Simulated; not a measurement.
# Li2O (Fm-3m): V_O-Pb_Li, q = +1, part 2 of 2

Wanted: the geometry of V_O-Pb_Li at charge +1 in Li2O (Fm-3m), and the states that it brings. We take a cell of 81 host atoms with 1 site emptied and Pb put on another atom's site.

Plane-wave PAW DFT, PBEsol; relaxation and single points of a defect supercell at fixed charge in a uniform background.

So far: Set-up; Relaxation, PBEsol.

## Step 3: Single point on the relaxed structure

Level of this step: plane-wave PAW DFT, PBEsol; single point of a charged defect supercell on the structure relaxed with PBEsol; PAW set soft_1.

The relaxed structure is kept and the sampling changed to a 2×2×2 shifted mesh. This run also reports how far each state near the gap is spread.

The sampling is now a 2×2×2 shifted mesh.

qp1.point/input.yaml

```yaml
crystal:
  checkpoint: "../qp1.relax.run"
  host: checkpoint
total_charge: 1
basis:
  ecutwfc: 420
  xc_grid: 2
hamiltonian:
  xc: pbesol
  pseudopotentials: { kind: paw, paw: { folder: soft_1 }, xc_functional: pbe }
kpoints:
  mp_grid: { grid: [2, 2, 2], shift: [0.5, 0.5, 0.5] }
scf:
  occupations: { method: fermi_dirac, width: 0.01 }
  max_iter: 60
output:
  forces: true
  eigenvalues: true
  charged_corrections:
    epsilon: 2.94
    static_epsilon: 7.44
    defect_position: [0.625, 0.291667, 0.625]
  eigenstates: { localisation: true }
  populations: true
checkpoint:
  read: "../qp1.relax.run"
  write: "../qp1.point.run"
  compress: false
  write_wavefunctions: false
  write_every: 100000
```

On the command line:

```console
$ dft run input.yaml --threads 4 --pin off --max-ram 7536MiB --backend cpu --events-out ev --progress --plain --runs-dir out
```

Numbers of over 12 decimals in the logs are rounded to 6 here.

Output:

```text
[...]
crystal.checkpoint: the structure is that of <dir>, a `relax` run, at its step 7: its result, under pbesol at a charge of 1 e; 80 atoms read, 0 with a starting moment; crystal.structure_sha256 for this input is
[...]
Crystal: 80 atoms, lattice volume = 647.690 Å³
Basis set: ecut = 420 eV, 12627 PW (Γ), exchange–correlation on 144×144×144 points (8 copies of the dense FFT grid, shifted against one another)
Bands: 244, of which v1, the nominal top of the filled ones, is band 164 counted from 1 (163 counted from 0)
Symmetry: 1 space group operations
[...]
k-points: 4 of 8 (time reversal used)
[...]
Stability of the state it starts from, as read at its close in the unpolarized treatment: not read negative (Ritz values of 1 − χ₀K, real part plus size of imaginary part, from 1.1 to 1.3, by its mixing steps under no symmetry)
[...]
iter 1 solved again at ethr=1.16e-6 eV; its pass at ethr=3.10e-3 eV (dr2=3.79e-3 eV) is discarded
[...]
SCF iter   6: F=-37177.799339 eV  HF=-37177.799339 eV  |F-HF|=9.40e-9  |Δ(HF+E_count)|=   5.41e-8  Δρ=1.21e-6  dr2=1.82e-8  ethr=3.05e-11  ⟨swp⟩=22.0  Hψ=7015  notcnv=0
SCF 1 converged in 6 iterations: F = -37177.799339 eV  dr2 = 1.82e-8
[...]
SCF converged after 6 iterations
Free energy (F): -37177.799339 eV
[...]
Internal energy: -37177.799339 eV  (E = F + TS)
E sigma→0 (E₀):  -37177.799339 eV
Fermi energy:    6.770723 eV
[...]
--- Forces (eV/Å), atoms counted from 1 ---
  atom   1  Li     0.00902020    -0.01346203     0.00713266
  atom   2  Li    -0.01300597    -0.00121289    -0.01298315
  [... 28 atoms left out ...]
  atom  31  Pb    -0.01230174    -0.01125634    -0.01119202
  [... 2 atoms left out ...]
  atom  34  Li    -0.01303530    -0.01292298     0.00264860
  [... 5 atoms left out ...]
  atom  40  Li    -0.01333945     0.00323714    -0.01277032
  [... 3 atoms left out ...]
  atom  44  Li    -0.02863035     0.00669510     0.00706727
  atom  45  O      0.03006447    -0.00929129    -0.01188920
  [... 12 atoms left out ...]
  atom  58  Li    -0.00021261    -0.01247588    -0.01348033
  [... 3 atoms left out ...]
  atom  62  Li     0.00817222    -0.03420879     0.00581287
  atom  63  O     -0.01506064     0.03668364    -0.01407064
  [... 4 atoms left out ...]
  atom  68  Li     0.00928002     0.00410987    -0.03213307
  atom  69  O     -0.01428862    -0.01242427     0.03420973
  [... 11 atoms left out ...]
  max |Σ_I F_I| component: 4.85e-5 eV/Å
--- Charged-cell corrections in eV (Makov–Payne, q = +1.000 e, ε = 2.940 of the electrons, 7.440 with the ions) ---
[...]
E_corr1          = +0.817507  (monopole, q²α_M/2εL)
  F Makov-Payne    = n/a  (the rows are of the electrons' constant alone; dft place-levels tells what screens the charge)
[...]
--- Band table (eV) ---
[...]
[... further k-points left out ...]
--- Löwdin populations: 80 sites ---
  site symbol       q [e]
     0     Li      2.2794
     1     Li      2.2790
  [... 28 atoms left out ...]
    30     Pb     14.1335
  [... 2 atoms left out ...]
    33     Li      2.3221
  [... 5 atoms left out ...]
    39     Li      2.3221
  [... 3 atoms left out ...]
    43     Li      2.2758
    44      O      7.1362
  [... 12 atoms left out ...]
    57     Li      2.3222
  [... 3 atoms left out ...]
    61     Li      2.2758
    62      O      7.1358
  [... 4 atoms left out ...]
    67     Li      2.2758
    68      O      7.1356
  [... 11 atoms left out ...]
  spilling = 0.012976 (of n_electrons = 328.000000)
```

Run time: 50 s. Hardware: 4 threads of Arm Neoverse V2, shared host; peak memory 3.1 GiB; 3.2 min of CPU time.

Under PBEsol at a 2×2×2 shifted mesh the largest force component on this structure is 0.04 eV/Å.

States next to the filling edge at the first k-point, on the run's own zero (eigenstates.tsv). The participation number counts the atoms that a state is spread over, of 80; bands count from 0.

```
spin  band  energy (eV)  occupation  participation  largest share on  share
both   158        3.094        2.00           30.3               O33   0.07
both   159        3.094        2.00           30.2               O33   0.07
both   160        3.277        2.00           25.0               O74   0.09
both   161        3.277        2.00           24.9               O27   0.09
both   162        3.409        2.00            9.7               O45   0.16
both   163        5.956        2.00           13.0              Pb31   0.20
both   164        7.642        0.00           12.3              Pb31   0.23
both   165        7.643        0.00           12.3              Pb31   0.23
both   166        8.315        0.00           22.2              Li71   0.12
both   167        9.056        0.00           70.1              Li58   0.03
both   168        9.059        0.00           69.9              Li40   0.03
```

Under PBEsol at the first k-point of a 2×2×2 shifted mesh, the highest filled state is spread over 13 of 80 atoms, and the lowest empty one, 1.69 eV above it, is spread over 12 of 80 atoms.

Valence electrons by atom (Löwdin), nearest atoms first, with the excess over far atoms of the same element, which can also hold differences between inequivalent host sites (the log counts sites from 0):

```
atom  distance from the centre (Å)  electrons  excess
Pb31                          0.90     14.133       -
Li68                          2.30      2.276  -0.004
Li62                          2.31      2.276  -0.004
Li44                          2.31      2.276  -0.004
Li58                          2.56      2.322   0.043
Li40                          2.56      2.322   0.043
Li34                          2.57      2.322   0.043
 O69                          2.73      7.136  -0.138
```

## Step 4: Summary of results

```json
{"charge": "+1", "total moment": "none, the run has no spin polarisation", "energy gained in the first finished relaxation of this state as set up": "5.52 eV, from the randomly displaced start", "largest displacement from the ideal sites": "0.42 Å", "atoms nearest to the centre": "Pb 0.90, Li 2.30, Li 2.31, Li 2.31, Li 2.56, Li 2.56, Li 2.57 Å", "highest filled state at the first k-point": "spread over 13 of 80 atoms", "lowest empty state at the first k-point": "1.69 eV above it, spread over 12 of 80 atoms"}
```

At charge +1 the cell relaxes by 5.52 eV from its start (a figure that depends in part on that start) in its first finished relaxation; after the last one (PBEsol) atoms stand up to 0.42 Å from the ideal sites; at the first k-point the highest filled state is spread over 13 of 80 atoms and the lowest empty one lies 1.69 eV above it. The energy fell by 5.520 eV from the randomly displaced start; against the sites as typed, Li44 ends farthest off, by 0.42 Å, once the mean shift is taken out. What this leaves open: PBEsol makes the gap too small and tends to spread out bound carriers; spin–orbit coupling, which can matter with heavy atoms, is left out.

[Logs are printed without paths, hosts, clocks, repeated set-up lines and the standing remarks that a program may print on its own settings, such as how far it seeks lower states.]

[Hosts, paths, dates, database ids (printed as entryN), source tags and the programs' standing remarks are cut or masked in the printed files.]

[A defect's name tells the site on which it was built; relaxed atoms can leave that site.]

[For some hosts the program warned that the k-mesh of the response run may be too coarse for force constants and the static dielectric constant; such warnings are not shown here.]
